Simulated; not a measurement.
## The (211) face of bcc Ta (12-atom slab): surface electronic structure

Wanted: the bands by layer, the work function or ionisation potential, and valence spectra of the (211) face of bcc Ta (12-atom slab).

Method: DFT, PBEsol, plane-wave PAW, default files, scalar-relativistic, in the first sound run; inputs show where later runs differ.

**1. The structure**

The cell holds 12 atoms: 12 Ta. Its edges and angles: a = 5.477 Å, b = 7.385 Å, c = 28.831 Å, α = 90.0°, β = 90.0°, γ = 160.7°. It derives from Ta. How the cell was made: stoichiometric; both faces alike. Regions: L1, 1 atom (1 Ta); L2, 1 atom (1 Ta); L3, 1 atom (1 Ta); mid, 2 atoms (2 Ta); rest, 7 atoms (7 Ta). Vacuum lies along c.

**2. Bands by layer**

The main run: bands along the zone's path, each state's share in the top and middle regions, the DOS and the planar potential.

input.yaml

```yaml
crystal:
  lattice:
    - [5.4766761838, 0.0, 0.0]
    - [-6.970315143, 2.4391022067, 0.0]
    - [0.0, 0.0, 28.8309092157]
  atoms:
    - { symbol: Ta, position: [0.1349789805, 0.1349789805, 0.7477548002] }
    - { symbol: Ta, position: [0.7325138196, 0.2325138196, 0.7086679493] }
    - { symbol: Ta, position: [0.4224802959, 0.4224802959, 0.661579944] }
    - { symbol: Ta, position: [0.0852048958, 0.5852048958, 0.6154520827] }
    - { symbol: Ta, position: [0.75, 0.75, 0.570146824] }
    - { symbol: Ta, position: [0.416666667, 0.916666667, 0.523382275] }
    - { symbol: Ta, position: [0.083333333, 0.083333333, 0.476617725] }
    - { symbol: Ta, position: [0.75, 0.25, 0.429853176] }
    - { symbol: Ta, position: [0.4147951042, 0.4147951042, 0.3845479173] }
    - { symbol: Ta, position: [0.0775197041, 0.5775197041, 0.338420056] }
    - { symbol: Ta, position: [0.7674861804, 0.7674861804, 0.2913320507] }
    - { symbol: Ta, position: [0.3650210195, 0.8650210195, 0.2522451998] }
kpoints:
  mp_grid: { grid: [20, 20, 1] }
scf:
  occupations: { method: fermi_dirac, width: 0.05 }
  n_extra_bands: 13
hamiltonian:
  xc: pbesol
  pseudopotentials: { kind: paw }
output:
  forces: true
  write_potential: true
  volumetric_format: []
  dos:
    projected: true
    de: 0.05
    e_range: [-30, 12]
    method: { smearing: { sigma: 0.15, scheme: gaussian } }
  eigenstates:
    kpoints:
      - [0.5, 0.0, 0.0]
      - [0.45, 0.0, 0.0]
      - [0.4, 0.0, 0.0]
      - [0.35, 0.0, 0.0]
      - [0.3, 0.0, 0.0]
      - [0.25, 0.0, 0.0]
      # [... 28 more points ...]
      - [0.25, -0.25, 0.0]
      - [0.375, -0.375, 0.0]
    e_range: [-8.0, 4.0]
    unfold:
      supercell_matrix: [[1, 0, 0], [0, 1, 0], [0, 0, 1]]
      layers:
        axis: 3
        edges: [0.113505, 0.314876, 0.437368, 0.562632, 0.685123, 0.886494]
```

Started as:

```console
dft run input.yaml --threads 8 --pin off --max-ram 20480MiB --backend cpu --events-out ev --progress --plain --runs-dir out
```

Numbers of over 12 decimals in the logs are rounded to 6 here.

Output:

```text
basis.fft_grid_basis auto: the FFT boxes are laid along the combinations [[1, 1, 0], [-2, -1, 0], [0, 0, 1]] of the cell's own vectors, 2.860, 4.671 and 28.831 Å long. The dense box has 20×32×200 points. Along the cell's own vectors, as sized, it would have 40×50×200, 3.12 times as many. basis.fft_grid_basis: typed keeps the cell's own vectors: state it where this run's energies or levels are differenced outside the  [...]
scf.n_extra_bands = 13 over 78 filled bands (N_el = 156.0): the run solves 91 bands
Engine: dft, aarch64-unknown-linux-gnu
Pseudopotentials: kind: paw
Pseudopotential: Ta, paw, valence charge 13, recommended cutoff 420 eV (normal), Ta.paw
Functional definition: PBEsol
  exchange = pbesol_x
  correlation = pbesol_c
Crystal: 12 atoms, lattice volume = 385.128 Å³
Basis set: ecut = 420 eV, 7543 PW (Γ), FFT grids on a1+a2, −2a1−a2, a3, exchange–correlation on 40×64×400 points (8 copies of the dense FFT grid, shifted against one another)
Bands: 91, of which v1, the nominal top of the filled ones, is band 78 counted from 1 (77 counted from 0)
Symmetry: 4 space group operations
Space group: P21/m (ITA 11), of the structure as read, at distance tolerance 7.3e-5 Å
k-points: 121 of 400
Non-local potential: Ta, projectors of the file, l = 0: 3, l = 1: 2, l = 2: 2, l = 3: 1
PAW form: soft (Blöchl's): semilocal exchange-correlation on the pseudo side does not see the compensation charge
PAW frozen core: Ta, regenerated for the run's functional, and the local potential with it (the file was generated under x = pbe(κ = 0.804, μ = 0.219515), c = pbe(β = 0.066725))
PAW one-centre angular grid: Ta, 590 points (default); XC on 64 Gauss nodes
Initial density: superposition of atomic densities (neutral atoms: chi_scale 0, normalization atom), corrected by the library's trained network
Initial wavefunctions: pseudopotential atomic-orbital guess
Functional: x = pbesol(κ = 0.804, μ = 0.123457), c = pbesol(β = 0.046)
SCF iter   1: F=—  HF=-117673.481609 eV  |F-HF|=—  |Δ(HF+E_count)|=         —  Δρ=1.21e-2  dr2=2.89e1  ethr=1.77e-3  ⟨swp⟩=9.4  Hψ=52340  notcnv=0  defer=71
preconditioner: auto → LDOS  [metal: Δε(μ)=0.006 eV  Ē_g=3.638 eV  σ=0.050 eV  W_gap=0.03  n_scr=68 (ndim 8)  ℏωp=14.7 eV  f_vac=0.389  D(μ)=13.80/eV (n_scr^D=82)  β→1.0]
SCF iter   2: F=—  HF=-117673.124659 eV  |F-HF|=—  |Δ(HF+E_count)|=   3.57e-1  Δρ=4.15e-3  dr2=1.21e0  ethr=1.77e-3  ⟨swp⟩=3.9  Hψ=15046  notcnv=0  defer=196
SCF iter   3: F=—  HF=-117673.107282 eV  |F-HF|=—  |Δ(HF+E_count)|=   1.74e-2  Δρ=9.59e-4  dr2=6.49e-2  ethr=7.75e-4  ⟨swp⟩=2.4  Hψ=11809  notcnv=0  defer=203
SCF iter   4: F=—  HF=-117673.106255 eV  |F-HF|=—  |Δ(HF+E_count)|=   1.03e-3  Δρ=2.04e-4  dr2=7.26e-4  ethr=4.16e-5  ⟨swp⟩=2.0  Hψ=14453  notcnv=0  defer=203
SCF iter   5: F=—  HF=-117673.106246 eV  |F-HF|=—  |Δ(HF+E_count)|=   8.19e-6  Δρ=8.54e-5  dr2=1.98e-4  ethr=4.66e-7  ⟨swp⟩=2.5  Hψ=15266  notcnv=0  defer=203
SCF iter   6: F=—  HF=-117673.106251 eV  |F-HF|=—  |Δ(HF+E_count)|=   4.63e-6  Δρ=2.88e-5  dr2=1.40e-5  ethr=1.27e-7  ⟨swp⟩=1.8  Hψ=11862  notcnv=0  defer=203
SCF iter   7: F=—  HF=-117673.106054 eV  |F-HF|=—  |Δ(HF+E_count)|=   1.97e-4  Δρ=8.57e-6  dr2=1.16e-6  ethr=9.01e-9  ⟨swp⟩=2.2  Hψ=14881  notcnv=0  defer=203
SCF iter   8: F=-117673.106055 eV  HF=-117673.106055 eV  |F-HF|=1.96e-8  |Δ(HF+E_count)|=   1.91e-7  Δρ=2.66e-6  dr2=8.82e-8  ethr=6.41e-11  ⟨swp⟩=26.3  Hψ=105163  notcnv=0
SCF 1 converged in 8 iterations: F = -117673.106055 eV  dr2 = 8.82e-8
  greatest PAW one-centre occupation: 1.000 electrons in one spin orbital (limit 2), on the Ta atom at site 9 (counted from 0), in its partial waves of l = 0
NSCF: frozen V_eff on 36 k-points
WARN: The output density's exchange-correlation potential varies sharply where the density is thin. Do not read a vacuum level from v_tot or v_xc, or from such a field of the output density. On a cell that repeats whose density bears no net charge and no dipole along the vacuum's axis use v_es (v_loc + v_h of the components); under efield.dipole_correction with no amplitude use v_es + v_field, which holds any externa [...]
SCF converged after 8 iterations
Free energy (F): -117673.106055 eV
Harris-Foulkes:  -117673.106055 eV  (|F-HF|=1.96e-8)
Internal energy: -117672.967234 eV  (E = F + TS)
E sigma→0 (E₀):  -117673.036645 eV
Entropy (-TS):   -0.138820 eV (-11.568 meV/atom)
Fermi energy:    8.713089 eV
--- Per-component energies (eV) ---
  E_band       = -2795.642482
  E_kinetic    = 4390.071022
  E_local      = -167363.144178  (includes V_loc(G=0)·N_el)
  E_nonlocal   = 214.734320
  E_hartree    = 81891.894711
  E_xc         = -2598.572220
  E_vxc        = -2438.929649  (∫ρ·V_xc dr)
  E_paw        = -99270.980645  (= ΣΔE_a)
  E_vpaw       = -1382.137688  (= ΣTr[D̂ρ^β])
  E_aug_tail   = 0.001680  (compensation charges beyond the density's cutoff)
  E_ewald      = 65060.464319
  E_core_change = 2.563758  (= ΣΔE_core)
  E_smearing   = -0.138820  (= −TS)
  E_closure    = -0.000000  (closes the sum)
  Σ components = -117673.106055   (vs F -117673.106055, Δ=0.00e0)
--- Forces (eV/Å), atoms counted from 1 ---
  atom   1  Ta    -0.00412270     0.00673235    -0.01205827
  atom   2  Ta     0.00359763    -0.00587491     0.01242442
  atom   3  Ta    -0.00136302     0.00222581     0.00284406
  atom   4  Ta    -0.00212770     0.00347452     0.00364247
  atom   5  Ta     0.01621423    -0.02647772    -0.18870565
  atom   6  Ta     0.00953880    -0.01557680     0.01390367
  atom   7  Ta    -0.00953880     0.01557680    -0.01390367
  atom   8  Ta    -0.01621423     0.02647772     0.18870565
  atom   9  Ta     0.00212770    -0.00347452    -0.00364247
  atom  10  Ta     0.00136302    -0.00222581    -0.00284406
  atom  11  Ta    -0.00359763     0.00587491    -0.01242442
  atom  12  Ta     0.00412270    -0.00673235     0.01205827
  max |Σ_I F_I| component: 6.94e-18 eV/Å
--- Band table (eV; the first three rows and the last of 121) ---
  k-point 0: bands = [... 74 lower, 8.4252, 8.6474, 8.7310, 8.8929, 8.9940, 9.0405, 9.2268, 9.3953, ... 9 higher]
  k-point 1: bands = [... 74 lower, 8.4821, 8.6269, 8.7214, 8.9077, 8.9601, 9.0558, 9.2370, 9.3417, ... 9 higher]
  k-point 2: bands = [... 74 lower, 8.5314, 8.5846, 8.7581, 8.8333, 8.8882, 9.0311, 9.1445, 9.1873, ... 9 higher]
  k-point 120: bands = [... 74 lower, 8.3087, 8.3087, 8.3648, 8.3648, 8.5996, 8.5996, 9.0040, 9.0040, ... 9 higher]
```

It took 52 s on 8 threads of Arm Neoverse V2, shared host; peak memory 3.4 GiB; 6.7 min of CPU time.

This step gave:

```
free energy                                    : -117673.1061 eV
energy at zero smearing                        : -117673.0366 eV
smearing term TS                               : 0.1388 eV
Fermi energy                                   : 8.713 eV
symmetry operations                            : 4
zero of energy                                 : Fermi level
share of occupied states in no projected shell : 0.016 of the occupied states in the window
DOS at the Fermi level                         : 16.84 states/eV/cell
work function, upper face                      : 4.037 eV
work function, lower face                      : 4.037 eV
```

A(k,E), total over k along the path and E. Zero: Fermi level.

Ten even steps from '_' (0.0 eV⁻¹) to '@' (12.7 eV⁻¹), each cell a mean:
```
____::::::--::--::----::----..------..::----::::----..::::::
......::::::::....::--::::..::..--..____..::----::::..::::..
::--..::--::--====--::::--::::----::::------::::--====--::::
::::--======++####++----==--::==::..--::::==++--==**##**==::
..::==****####****%%####++++##%%**==::::++++++##%%##**%%%%++
--==**##**@@@@##**##@@++--##@@@@@@**--++====**%%@@##******@@
::==**++@@##****##****++==**##****%%**==++++********##++**%%
**##**##%%##++**##**++****++##******%%##**######++**######**
@@**++**++==++====++++****++====++****++++****++++==========
==--::==__________::==--==::__..--====--::==++::..__________
==--++==::..::::----==****::__..======::::++==------::..____
******==++==--------==++++::__====++==****++==++--------..__
++**==--====--::::::..--::....--::..==####----==--::::--::__
==--::::----::::::....::----++--....::====----..::::::--==--
....::::--....::::..__::::++++......--____..........::::==##
______..__..________....__::--____..__________....______::--
__________............____::........______________........--
____________..______..____........______________..______....
______________..__..________......________________..__....__
____________..____..________________________________..__..__
____________......________________________________......____
______________....________________________________......____
```
Columns: k along the path (Å⁻¹) from 0 to 6.68 (not evenly spaced); rows upwards: E (eV) from -7.7 to 2.03.

A(k,E), top over k along the path and E. Zero: Fermi level.

Ten even steps from '0' (0.01 eV⁻¹) to '9' (2.70 eV⁻¹), each cell a mean:
```
013213352433442443123322352434
112212211332323231001323321231
342223433422422431255422433332
335555677535322421422473577742
113898766767556855223469876665
234567654594357796233456754457
134465456454356457423455456557
555555345445345444754455345444
976554532446444445565555542454
543410000143310135543342100000
223232111333420133322334321000
434334333224410322234433233200
342233222112211211255322222220
221122111111235201122221111244
001111111001033111100001011124
000000000010012001000001100012
000001111110011110000000011112
000000100000001010000000100000
000000010100000000000000010100
000000001000000000000000001000
000000010000000000000000000000
000000000000000000000000000000
```
Columns: k along the path (Å⁻¹) from 0 to 6.68 (not evenly spaced); rows upwards: E (eV) from -7.7 to 2.03.

A(k,E), middle over k along the path and E. Zero: Fermi level.

Ten even steps from '_' (0.01 eV⁻¹) to '@' (3.30 eV⁻¹), each cell a mean:
```
____..::::::..____......::..__::::::....::::::::....__..____
..__..::::....____..::....______....______..::::....__..____
....__..::....--==::....::::::..::::..............--++::::::
......::::----++++==::::--::..--::__::::..::::::--++++++--..
..::==----++**====****++==--++****--..::++++--==**++==**##--
--==**##++%%@@##++++##++--##%%@@**++::++==--++##%%##**##**@@
--==++++%%**++++**++++++--++##++++####==++==++++++++**==++##
****++**%%##==******++++++==++++**++****==**####++++**##**++
**==--++--::------======**==::--==--==--==++++====----::::::
::::::--__________..--::--::____::--::....--==....__________
----++==......--------**++..__..--==++::::==--::::----..____
##**++--++--::::::::======::__----++==####++--++::::::::..__
==++--::----::....::..--::..__::::..--++++::------....::..__
----::::::--::........::::..==--__....==--::::..::......--..
::......--....::::..__..::**++..__..--__..::::..__..::::--##
______..____________....__..--____..__________....______::::
__________..______________..........__________..________..::
____________..______..____....__________________..________..
______________..__..________......________________..__....__
________________....________________________________..______
____________..______________________________________________
______________....________________________________......____
```
Columns: k along the path (Å⁻¹) from 0 to 6.68 (not evenly spaced); rows upwards: E (eV) from -7.7 to 2.03.

Peaks of A(k,E) at the labelled points: for each region the eleven nearest the zero at most, each over 6 % of that point's highest, and the highest may be left out; weight and spread sum the levels within three half widths or 0.3 eV, so near peaks share levels. Peaks of the spectral function, the first 40 of 155 rows:

| point | weight on | E (eV) | A (1/eV) | weight near the peak | rms spread of levels (eV) |
| --- | --- | --- | --- | --- | --- |
| (½,0) | total | -2.1 | 6.998 | 3 | 0.167 |
| (½,0) | total | -2.02 | 7.276 | 3 | 0.134 |
| (½,0) | total | -1.54 | 25.86 | 10 | 0.117 |
| (½,0) | total | -0.84 | 5.132 | 2 | 0.132 |
| (½,0) | total | -0.58 | 5.061 | 2 | 0.132 |
| (½,0) | total | -0.2 | 8.325 | 2 | 0.01 |
| (½,0) | total | 0.56 | 5.074 | 2 | 0.089 |
| (½,0) | total | 0.72 | 5.292 | 3 | 0.174 |
| (½,0) | total | 0.96 | 4.781 | 2 | 0.123 |
| (½,0) | total | 1.36 | 4.415 | 1 | 0 |
| (½,0) | top | -2.1 | 2.136 | 0.883 | 0.148 |
| (½,0) | top | -2.02 | 2.196 | 0.828 | 0.111 |
| (½,0) | top | -1.58 | 4.994 | 1.792 | 0.118 |
| (½,0) | top | -1.32 | 1.594 | 1.66 | 0.101 |
| (½,0) | top | -0.84 | 0.683 | 0.228 | 0.131 |
| (½,0) | top | -0.58 | 0.594 | 0.228 | 0.131 |
| (½,0) | top | -0.2 | 1.486 | 0.357 | 0.01 |
| (½,0) | top | 0.56 | 1.519 | 0.539 | 0.088 |
| (½,0) | top | 0.72 | 1.274 | 0.913 | 0.185 |
| (½,0) | top | 0.98 | 1.66 | 0.592 | 0.118 |
| (½,0) | top | 1.36 | 0.779 | 0.165 | 0 |
| (½,0) | middle | -2.4 | 1.088 | 0.65 | 0.161 |
| (½,0) | middle | -2 | 1.017 | 0.424 | 0.126 |
| (½,0) | middle | -1.78 | 1.6 | 1.146 | 0.169 |
| (½,0) | middle | -1.5 | 6.152 | 2.116 | 0.115 |
| (½,0) | middle | -0.84 | 1.587 | 0.67 | 0.132 |
| (½,0) | middle | -0.58 | 1.628 | 0.67 | 0.132 |
| (½,0) | middle | -0.2 | 1.708 | 0.406 | 0.01 |
| (½,0) | middle | 0.56 | 0.896 | 0.346 | 0.089 |
| (½,0) | middle | 0.72 | 0.858 | 0.385 | 0.132 |
| (½,0) | middle | 1.36 | 1.117 | 0.267 | 0 |
| Γ | total | -1.44 | 14.57 | 6 | 0.085 |
| Γ | total | -0.78 | 11.97 | 7 | 0.175 |
| Γ | total | -0.6 | 8.89 | 5 | 0.133 |
| Γ | total | -0.3 | 10.23 | 4 | 0.157 |
| Γ | total | 0 | 8.662 | 6 | 0.216 |
| Γ | total | 0.3 | 10.52 | 5 | 0.164 |
| Γ | total | 0.52 | 8.023 | 6 | 0.173 |
| Γ | total | 0.68 | 13.73 | 5 | 0.149 |
| Γ | total | 1 | 8.47 | 2 | 0.026 |

The DOS has structure finer than the step of the table below, so its rows give means over 0.5 eV, whole bins alone (the curve runs from -9.62 to 1.77 eV). Peaks (eV: height): total -2.92: 12.2, -1.43: 22.4, -0.33: 19.1; Ta 5d -2.92: 10.3, -1.43: 21.5; Ta 6s -4.33: 2.88, -0.23: 1.61; Ta 6p* -2.92: 0.273, 0.28: 1.03, 0.97: 1.04.

* holds the states left over by the projection beside any projected weight of its own. Table of DOS by E, zero at the Fermi level; means over each step; values in states/eV/cell:

| E (eV) | total | Ta 5d | Ta 6s | Ta 6p* |
| --- | --- | --- | --- | --- |
| -8.5 | 0 | 0 | 0 | 0 |
| -8.0 | 0.0488 | 6.3e-5 | 0.0484 | 3.1e-4 |
| -7.5 | 0.392 | 0.00187 | 0.386 | 0.00472 |
| -7.0 | 0.733 | 0.0110 | 0.707 | 0.0149 |
| -6.5 | 1.01 | 0.0380 | 0.942 | 0.0278 |
| -6.0 | 1.35 | 0.0952 | 1.21 | 0.0434 |
| -5.5 | 1.80 | 0.236 | 1.51 | 0.0627 |
| -5.0 | 2.41 | 0.533 | 1.79 | 0.0829 |
| -4.5 | 4.75 | 2.20 | 2.43 | 0.120 |
| -4.0 | 7.60 | 4.79 | 2.65 | 0.156 |
| -3.5 | 9.57 | 7.15 | 2.22 | 0.196 |
| -3.0 | 11.5 | 9.58 | 1.67 | 0.252 |
| -2.5 | 7.79 | 6.74 | 0.871 | 0.181 |
| -2.0 | 7.86 | 7.15 | 0.505 | 0.202 |
| -1.5 | 19.7 | 18.8 | 0.452 | 0.490 |
| -1.0 | 16.4 | 15.2 | 0.654 | 0.551 |
| -0.5 | 17.8 | 15.7 | 1.26 | 0.866 |
| 0.0 | 16.6 | 14.2 | 1.41 | 1.02 |
| 0.5 | 10.4 | 8.46 | 0.946 | 0.985 |
| 1.0 | 6.99 | 5.39 | 0.680 | 0.912 |
| 1.5 | 5.74 | 4.74 | 0.367 | 0.630 |

This run's widths, added to any smearing of the DOS itself: Gaussian 0.15 eV, Lorentzian 0.05 eV plus 0.03 an eV of depth. The intensity by binding energy, zero at the Fermi level; values in % of the maximum within 13 eV:

| binding energy (eV) | 21.2 eV | 60 eV | 400 eV | 1486.7 eV | 5414.7 eV |
| --- | --- | --- | --- | --- | --- |
| -1.0 | 0.729 | 0.748 | 0.747 | 0.738 | 0.756 |
| -0.5 | 1.57 | 1.62 | 1.60 | 1.58 | 1.62 |
| 0.0 | 42.0 | 44.7 | 42.7 | 41.9 | 42.7 |
| 0.5 | 79.5 | 81.3 | 80.7 | 79.9 | 81.2 |
| 1.0 | 76.2 | 76.8 | 76.6 | 76.3 | 76.8 |
| 1.5 | 97.7 | 98.4 | 97.7 | 97.5 | 97.5 |
| 2.0 | 38.3 | 42.3 | 38.7 | 37.7 | 38.0 |
| 2.5 | 35.2 | 35.2 | 36.3 | 35.9 | 36.9 |
| 3.0 | 47.4 | 46.0 | 49.4 | 49.1 | 51.2 |
| 3.5 | 35.3 | 35.2 | 38.1 | 37.2 | 40.0 |
| 4.0 | 23.7 | 23.5 | 27.1 | 26.1 | 29.5 |
| 4.5 | 11.3 | 11.0 | 14.4 | 13.5 | 16.7 |
| 5.0 | 3.75 | 3.87 | 6.15 | 5.38 | 7.82 |
| 5.5 | 1.85 | 2.01 | 3.86 | 3.21 | 5.26 |
| 6.0 | 0.955 | 1.09 | 2.56 | 2.03 | 3.67 |
| 6.5 | 0.540 | 0.652 | 1.79 | 1.38 | 2.66 |
| 7.0 | 0.321 | 0.402 | 1.25 | 0.948 | 1.90 |
| 7.5 | 0.211 | 0.253 | 0.727 | 0.564 | 1.11 |
| 8.0 | 0.153 | 0.164 | 0.293 | 0.249 | 0.396 |
| 8.5 | 0.123 | 0.127 | 0.173 | 0.157 | 0.208 |
| 9.0 | 0.102 | 0.105 | 0.132 | 0.123 | 0.154 |
| 9.5 | 0.0868 | 0.0884 | 0.108 | 0.101 | 0.123 |

[end of part 1 of 2]

[Logs are printed without paths, hosts, clocks, repeated set-up lines and the standing remarks that a program may print on its own settings, such as how far it seeks lower states.]

[Hosts, paths, dates, database ids (printed as entryN), source tags and the programs' standing remarks are cut or masked in the printed files.]

[Maps of the electrostatic potential energy from the program leave out the sawtooth potential of an applied field or a dipole correction, so their vacuum need not be flat; work functions include it.]
